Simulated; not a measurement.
# LaFe2Ge2: which magnetic order is lowest

Does LaFe2Ge2 prefer parallel or opposed moments?

Program: an electronic-structure code. Level of theory: PBEsol; plane-wave spin-polarised DFT, collinear, default PAW files, self-consistent single point. Results are calculated unless marked as measured.

This is a report of a sequence of runs, with most program output left out.

In doubt: couplings from runs with rigid moments are approximate, which bears on exchange couplings and what follows from them.

## 1. The starting structure

Symmetry: I4/mmm, No. 139, tetragonal system. Conventional cell: a = 4.081 Å, b = 4.081 Å, c = 10.958 Å, α = 90.00°, β = 90.00°, γ = 90.00°. Nearest to La lie 8 Ge at 3.18 Å and 8 Fe at 3.42 Å. Nearest to Fe lie 4 Ge at 2.48 Å and 4 Fe at 2.89 Å and 4 La at 3.42 Å. Nearest to Ge lie 4 Fe at 2.48 Å and 1 Ge at 2.65 Å and 4 La at 3.18 Å. Farther neighbours are not listed.

## 2. Start 1: ferro ++

The density is converged from the given moments; the state reached depends on that start.

All moments start parallel, the simplest order.

The input, input.yaml:

```yaml
crystal:
  lattice:
    - [-2.0405867247, 2.0405867247, 5.4789382642]
    - [2.0405867247, -2.0405867247, 5.4789382642]
    - [2.0405867247, 2.0405867247, -5.4789382642]
  atoms:
    - { symbol: La, position: [0.0, 0.0, 0.0] }
    - { symbol: Fe, position: [0.75, 0.25, 0.5], spin: 2.8 }
    - { symbol: Fe, position: [0.25, 0.75, 0.5], spin: 2.8 }
    - { symbol: Ge, position: [0.62101412, 0.62101412, 0.0] }
    - { symbol: Ge, position: [0.37898588, 0.37898588, 0.0] }
magnetization:
  spin_polarized: true
kpoints:
  mp_grid: { grid: [14, 14, 14] }
hamiltonian:
  xc: pbesol
scf:
  occupations: { method: fermi_dirac, width: 0.1 }
  lower_state_search: "off"
checkpoint:
  write: ground.run
  compress: false
  write_wavefunctions: false
  write_every: 100000
```

On the command line:

```sh
$ dft run input.yaml --threads 4 --pin off --max-ram 8192MiB --backend cpu --events-out ev --progress --plain --runs-dir out
```

Wall time 58 s (4 threads of Arm Neoverse V1, shared host); peak memory 1.4 GiB.

Site moment by atom:

```csv
atom,site moment (μB)
La1,0.00
Fe2,2.33
Fe3,2.33
Ge4,-0.05
Ge5,-0.05
```

The run ends ferromagnetic, with moments up to 2.33 μB.

## 3. Order 2, typed as antiferro +−

Opposed moments come next; the k mesh has the same density, so that energies compare.

input.yaml: that of step 2 with these lines changed.

```diff
@@ -8,3 +8,3 @@
     - { symbol: Fe, position: [0.75, 0.25, 0.5], spin: 2.8 }
-    - { symbol: Fe, position: [0.25, 0.75, 0.5], spin: 2.8 }
+    - { symbol: Fe, position: [0.25, 0.75, 0.5], spin: -2.8 }
     - { symbol: Ge, position: [0.62101412, 0.62101412, 0.0] }
@@ -25 +25,6 @@
   write_every: 100000
+output:
+  write_density: true
+  write_potential: true
+  elf: true
+  volumetric_format: npy
```

Run time: 2.5 min. Hardware: 4 threads; peak memory 1.5 GiB; 9.9 min of CPU time.

Site moment by atom:

```csv
atom,site moment (μB)
La1,0.00
Fe2,2.01
Fe3,-2.01
Ge4,0.00
Ge5,0.00
```

The run ends antiferromagnetic, with moments up to 2.01 μB, 24.5 meV an atom above the first run in free energy.

Spin density in the ac plane of the conventional cell at fractional y = 0.000, with atoms of La and Fe and Ge within 0.2 Å of it.

Ten even steps from '0' (-3.6 e/Å³) to '9' (3.6 e/Å³), each cell a mean:
```
55554444444555
55554444444555
55555555555555
55555555555555
55555555555555
55555689755555
55555578655555
55455555555445
54444555544445
55444444444445
54444444444445
55544445444555
55555555555555
55555555555555
55555555555555
55555444455555
55544444444455
54444310244445
54444421344445
54444444444445
55444444444445
55555555555545
54555555555545
55555555555555
```
Columns run along a (4.1 Å), rows up along c (11.0 Å), edges of the conventional cell, whose origin can differ from the input's. Atoms in or near the plane, at fractional coordinates: La at (0.00, 0.00), Fe at (0.50, 0.75), Fe at (0.50, 0.25), Ge at (0.00, 0.62), Ge at (0.00, 0.38).

Valence density in the ac plane of the conventional cell at fractional y = 0.000, with atoms of La and Fe and Ge within 0.2 Å of it. It is the smooth field of the valence electrons, not physical close to the nuclei.

Ten steps, logarithmic in the rise over the least value, from '0' (0 e/Å³) to '9' (38 e/Å³), each cell a mean:
```
33320000001233
32210000000123
11000000000001
00000011000000
00001355420000
00002689741000
11012578641111
43111233211123
97311000001258
96310000001248
32100000000113
11000000000001
11000000000011
54210000000124
97310000001259
86211111111247
21111355421112
00012689741000
00002578641000
00000233210000
00000000000000
21100000000011
33210000001233
33321000001333
```
Columns run along a (4.1 Å), rows up along c (11.0 Å), edges of the conventional cell, whose origin can differ from the input's. Atoms in or near the plane, at fractional coordinates: La at (0.00, 0.00), Fe at (0.50, 0.75), Fe at (0.50, 0.25), Ge at (0.00, 0.62), Ge at (0.00, 0.38).

ELF in the ac plane of the conventional cell at fractional y = 0.000, with atoms of La and Fe and Ge within 0.2 Å of it. It is the smooth field of the valence electrons, not physical close to the nuclei.

Values, 24 rows by 14 columns, each cell a mean:
```
0.28 0.54 0.80 0.73 0.36 0.12 0.12 0.13 0.10 0.18 0.54 0.81 0.73 0.39
0.77 0.76 0.68 0.44 0.19 0.15 0.22 0.25 0.19 0.14 0.27 0.57 0.74 0.77
0.43 0.37 0.24 0.16 0.17 0.24 0.29 0.30 0.27 0.20 0.15 0.18 0.30 0.40
0.10 0.12 0.14 0.18 0.19 0.19 0.19 0.20 0.19 0.20 0.19 0.16 0.13 0.11
0.20 0.21 0.22 0.18 0.18 0.28 0.40 0.43 0.35 0.21 0.16 0.20 0.22 0.21
0.31 0.31 0.26 0.17 0.23 0.49 0.73 0.79 0.64 0.36 0.17 0.21 0.29 0.31
0.36 0.39 0.38 0.26 0.23 0.42 0.64 0.69 0.55 0.32 0.22 0.32 0.39 0.37
0.23 0.30 0.41 0.43 0.31 0.24 0.27 0.30 0.25 0.26 0.37 0.43 0.36 0.26
0.05 0.10 0.31 0.47 0.52 0.38 0.26 0.23 0.30 0.45 0.51 0.41 0.20 0.05
0.07 0.12 0.31 0.46 0.54 0.47 0.35 0.32 0.40 0.52 0.52 0.40 0.22 0.07
0.29 0.34 0.42 0.47 0.45 0.33 0.24 0.22 0.27 0.39 0.48 0.46 0.39 0.32
0.52 0.52 0.50 0.43 0.31 0.20 0.13 0.12 0.15 0.24 0.37 0.47 0.52 0.52
0.46 0.47 0.48 0.45 0.35 0.23 0.16 0.14 0.18 0.28 0.40 0.47 0.48 0.46
0.18 0.26 0.38 0.47 0.50 0.40 0.29 0.27 0.33 0.45 0.50 0.43 0.32 0.21
0.06 0.08 0.29 0.46 0.55 0.47 0.34 0.31 0.39 0.53 0.52 0.39 0.18 0.04
0.08 0.16 0.34 0.47 0.45 0.30 0.21 0.20 0.24 0.38 0.49 0.43 0.26 0.10
0.31 0.35 0.41 0.37 0.26 0.29 0.40 0.43 0.35 0.24 0.30 0.41 0.39 0.33
0.36 0.37 0.33 0.21 0.24 0.49 0.73 0.79 0.63 0.36 0.19 0.27 0.36 0.37
0.27 0.27 0.24 0.17 0.21 0.43 0.64 0.69 0.56 0.32 0.17 0.20 0.26 0.27
0.15 0.17 0.20 0.19 0.17 0.20 0.27 0.29 0.24 0.19 0.18 0.20 0.19 0.16
0.14 0.14 0.13 0.15 0.20 0.23 0.23 0.23 0.23 0.21 0.18 0.14 0.13 0.14
0.63 0.56 0.39 0.21 0.15 0.21 0.29 0.31 0.26 0.18 0.17 0.29 0.48 0.60
0.67 0.76 0.78 0.57 0.24 0.13 0.18 0.20 0.15 0.15 0.39 0.70 0.78 0.69
0.11 0.43 0.79 0.77 0.40 0.11 0.10 0.11 0.09 0.20 0.60 0.82 0.66 0.22
```
Columns run along a (4.1 Å), rows up along c (11.0 Å), edges of the conventional cell, whose origin can differ from the input's. Atoms in or near the plane, at fractional coordinates: La at (0.00, 0.00), Fe at (0.50, 0.75), Fe at (0.50, 0.25), Ge at (0.00, 0.62), Ge at (0.00, 0.38).

## 4. Run 3 (antiferro q=(1/2,1/2,1/2) +−−+)

Wavevectors q are in fractions of the reciprocal vectors of the first cell as typed.

The cell is doubled to 10 atoms to hold this order.

input.yaml, the sections that differ from step 3:

```yaml
crystal:
  lattice:
    - [-4.0811734494, 4.0811734494, 10.9578765284]
    - [0.0, 0.0, 10.9578765284]
    - [0.0, 4.0811734494, 0.0]
  atoms:
    - { symbol: La, position: [0.0, 0.0, 0.0] }
    - { symbol: La, position: [0.5, 0.0, 0.0] }
    - { symbol: Fe, position: [0.0, 0.25, 0.5], spin: 2.8 }
    - { symbol: Fe, position: [0.5, 0.25, 0.5], spin: -2.8 }
    - { symbol: Fe, position: [0.5, 0.75, 0.5], spin: -2.8 }
    - { symbol: Fe, position: [0.0, 0.75, 0.5], spin: 2.8 }
    - { symbol: Ge, position: [0.0, 0.62101412, 0.0] }
    - { symbol: Ge, position: [0.5, 0.62101412, 0.0] }
    - { symbol: Ge, position: [0.0, 0.37898588, 0.0] }
    - { symbol: Ge, position: [0.5, 0.37898588, 0.0] }
kpoints:
  mp_grid: { grid: [7, 14, 14] }
# magnetization, hamiltonian, scf, checkpoint: as in step 3
# output: removed
```

Wall time 81 s (4 threads); peak memory 2.8 GiB.

Site moment by atom:

```
atom  site moment (μB)
 La1              0.00
 La2              0.00
 Fe3              2.14
 Fe4             -2.14
 Fe5             -2.14
 Fe6              2.14
 Ge7              0.00
 Ge8              0.00
 Ge9              0.00
Ge10              0.00
```

The run ends antiferromagnetic, with moments up to 2.14 μB, 5.17 meV an atom above the first run in free energy.

## 5. Order 4, typed as antiferro q=(0,0,1/2) +−−+

A self-consistent run from these starting moments shows which magnetic state they lead to.

This order needs a doubled cell of 10 atoms.

This run holds the same structure in another cell (a 12.385 → 6.192 Å, b 10.958 → 6.192 Å, c 4.081 → 12.385 Å, α 90.0 → 141.5°, β 70.8 → 141.5°, γ 27.8 → 55.6°).

input.yaml, the sections that differ from step 4:

```yaml
crystal:
  lattice:
    - [-2.0405867247, 2.0405867247, 5.4789382642]
    - [2.0405867247, -2.0405867247, 5.4789382642]
    - [4.0811734494, 4.0811734494, -10.9578765284]
  atoms:
    - { symbol: La, position: [0.0, 0.0, 0.0] }
    - { symbol: La, position: [0.0, 0.0, 0.5] }
    - { symbol: Fe, position: [0.75, 0.25, 0.25], spin: 2.8 }
    - { symbol: Fe, position: [0.75, 0.25, 0.75], spin: -2.8 }
    - { symbol: Fe, position: [0.25, 0.75, 0.25], spin: -2.8 }
    - { symbol: Fe, position: [0.25, 0.75, 0.75], spin: 2.8 }
    - { symbol: Ge, position: [0.62101412, 0.62101412, 0.0] }
    - { symbol: Ge, position: [0.62101412, 0.62101412, 0.5] }
    - { symbol: Ge, position: [0.37898588, 0.37898588, 0.0] }
    - { symbol: Ge, position: [0.37898588, 0.37898588, 0.5] }
kpoints:
  mp_grid: { grid: [14, 14, 7] }
# magnetization, hamiltonian, scf, checkpoint: as in step 4
```

Elapsed: 2 min, on 4 threads; peak memory 3.8 GiB; 8 min of CPU time.

The run ends antiferromagnetic, with moments up to 2.13 μB, 0.915 meV an atom below the first run in free energy.

## 6. Run 5 (antiferro q=(1/2,1/2,1/2) +−+−)

This order needs a doubled cell of 10 atoms.

input.yaml, the sections that differ from step 5:

```yaml
crystal:
  lattice:
    - [-4.0811734494, 4.0811734494, 10.9578765284]
    - [0.0, 0.0, 10.9578765284]
    - [0.0, 4.0811734494, 0.0]
  atoms:
    - { symbol: La, position: [0.0, 0.0, 0.0] }
    - { symbol: La, position: [0.5, 0.0, 0.0] }
    - { symbol: Fe, position: [0.0, 0.25, 0.5], spin: 2.8 }
    - { symbol: Fe, position: [0.5, 0.25, 0.5], spin: -2.8 }
    - { symbol: Fe, position: [0.5, 0.75, 0.5], spin: 2.8 }
    - { symbol: Fe, position: [0.0, 0.75, 0.5], spin: -2.8 }
    - { symbol: Ge, position: [0.0, 0.62101412, 0.0] }
    - { symbol: Ge, position: [0.5, 0.62101412, 0.0] }
    - { symbol: Ge, position: [0.0, 0.37898588, 0.0] }
    - { symbol: Ge, position: [0.5, 0.37898588, 0.0] }
kpoints:
  mp_grid: { grid: [7, 14, 14] }
# magnetization, hamiltonian, scf, checkpoint: as in step 5
```

The job ended after 85 s (4 threads; peak memory 2.8 GiB).

The run ends antiferromagnetic, with moments up to 2.26 μB, 2.61 meV an atom above the first run in free energy.

## 7. The states side by side

Lowest of the starts tried; no proof of the ground state. Ranking, by row:

```csv
typed order,final state,order kept,energy over the lowest (meV an atom),energy (meV a magnetic atom),largest moment (μB),net moment (μB a cell),atoms
"antiferro q=(0,0,1/2) +--+",antiferromagnetic,yes,0,0,2.132,0,10
ferro ++,ferromagnetic,yes,0.915,2.288,2.332,4.61,5
"antiferro q=(1/2,1/2,1/2) +-+-",antiferromagnetic,yes,3.521,8.803,2.263,0,10
"antiferro q=(1/2,1/2,1/2) +--+",antiferromagnetic,yes,6.089,15.22,2.136,0,10
antiferro +-,antiferromagnetic,yes,25.46,63.66,2.009,0,5
```

## 8. Against a Heisenberg model

Couplings from a run on the lowest state (rigid moments), for some of the shells:

| pair | distance (Å) | mean J (meV) | range within the shell (meV) |
| --- | --- | --- | --- |
| Fe–Fe | 2.89 | 2.99 | 12 |
| Fe–Fe | 4.08 | -1.17 | 0 |
| Fe–Fe | 5.48 | 2.99 | 0 |
| Fe–Fe | 5.77 | -3.24 | 1.6 |
| Fe–Fe | 6.19 | -1.88 | 0.61 |
| Fe–Fe | 6.45 | -0.153 | 0.30 |
| Fe–Fe | 6.83 | 0.976 | 1.3 |
| Fe–Fe | 7.96 | 0.172 | 0.27 |

With E = −Σ J e·e over ordered pairs, summed pair by pair out to 10.25 Å, the orders cost (meV a magnetic atom):

```
                   typed order  self-consistent  from the couplings
    antiferro q=(0,0,1/2) +--+              0.0                 0.0
                      ferro ++              2.3                26.6
antiferro q=(1/2,1/2,1/2) +-+-              8.8                21.2
antiferro q=(1/2,1/2,1/2) +--+             15.2                13.9
                  antiferro +-             63.7                77.5
```

## 9. Results

| Quantity | Value |
| --- | --- |
| lowest state found | antiferromagnetic (typed antiferro q=(0,0,1/2) +−−+) |
| largest site moment in that state | 2.13 μB |
| net moment a cell in that state | 0 μB |
| next state | ferromagnetic, 2.29 meV a magnetic atom higher |

Of the runs that finished, the antiferromagnetic state from the start «antiferro q=(0,0,1/2) +−−+» lies lowest, with moments up to 2.13 μB, 2.3 meV a magnetic atom below the next, a ferromagnetic state. A coupling run on the lowest state with moments reads a negative rotation (-24 meV a cell at q = (0.29, -0.36, 0.43) of its cell, a point of a coarse mesh), so another order, collinear or not, may lie lower; for orders in the ranking the self-consistent energies outweigh this reading. The couplings rank the orders otherwise than the self-consistent runs; why was not tested. These are free energies at a smearing of 0.1 eV.

Caveats: Only free energies at a smearing of 0.1 eV are compared; with states at the Fermi level the differences shift at zero width. Only the starts of this study were tried; further patterns, canted and longer-period orders are not in the ranking. The cell is a computed entry of a database, at its computed volume; whether it is the phase that this substance takes at low temperature was not checked, so the results belong to this structure alone. The program's own search for lower states was off in the run that this rests on.

[Logs and program files are shortened in this print: banners, set-up blocks, solver, clock and traceback lines can be left out without a mark of their own.]

[Logs are printed without paths, hosts, clocks, repeated set-up lines and the standing remarks that a program may print on its own settings, such as how far it seeks lower states.]

[Hosts, paths, dates, database ids (printed as entryN), source tags and the programs' standing remarks are cut or masked in the printed files.]

[Where a cell is said to come from a database of computed structures, the database is the Materials Project.]
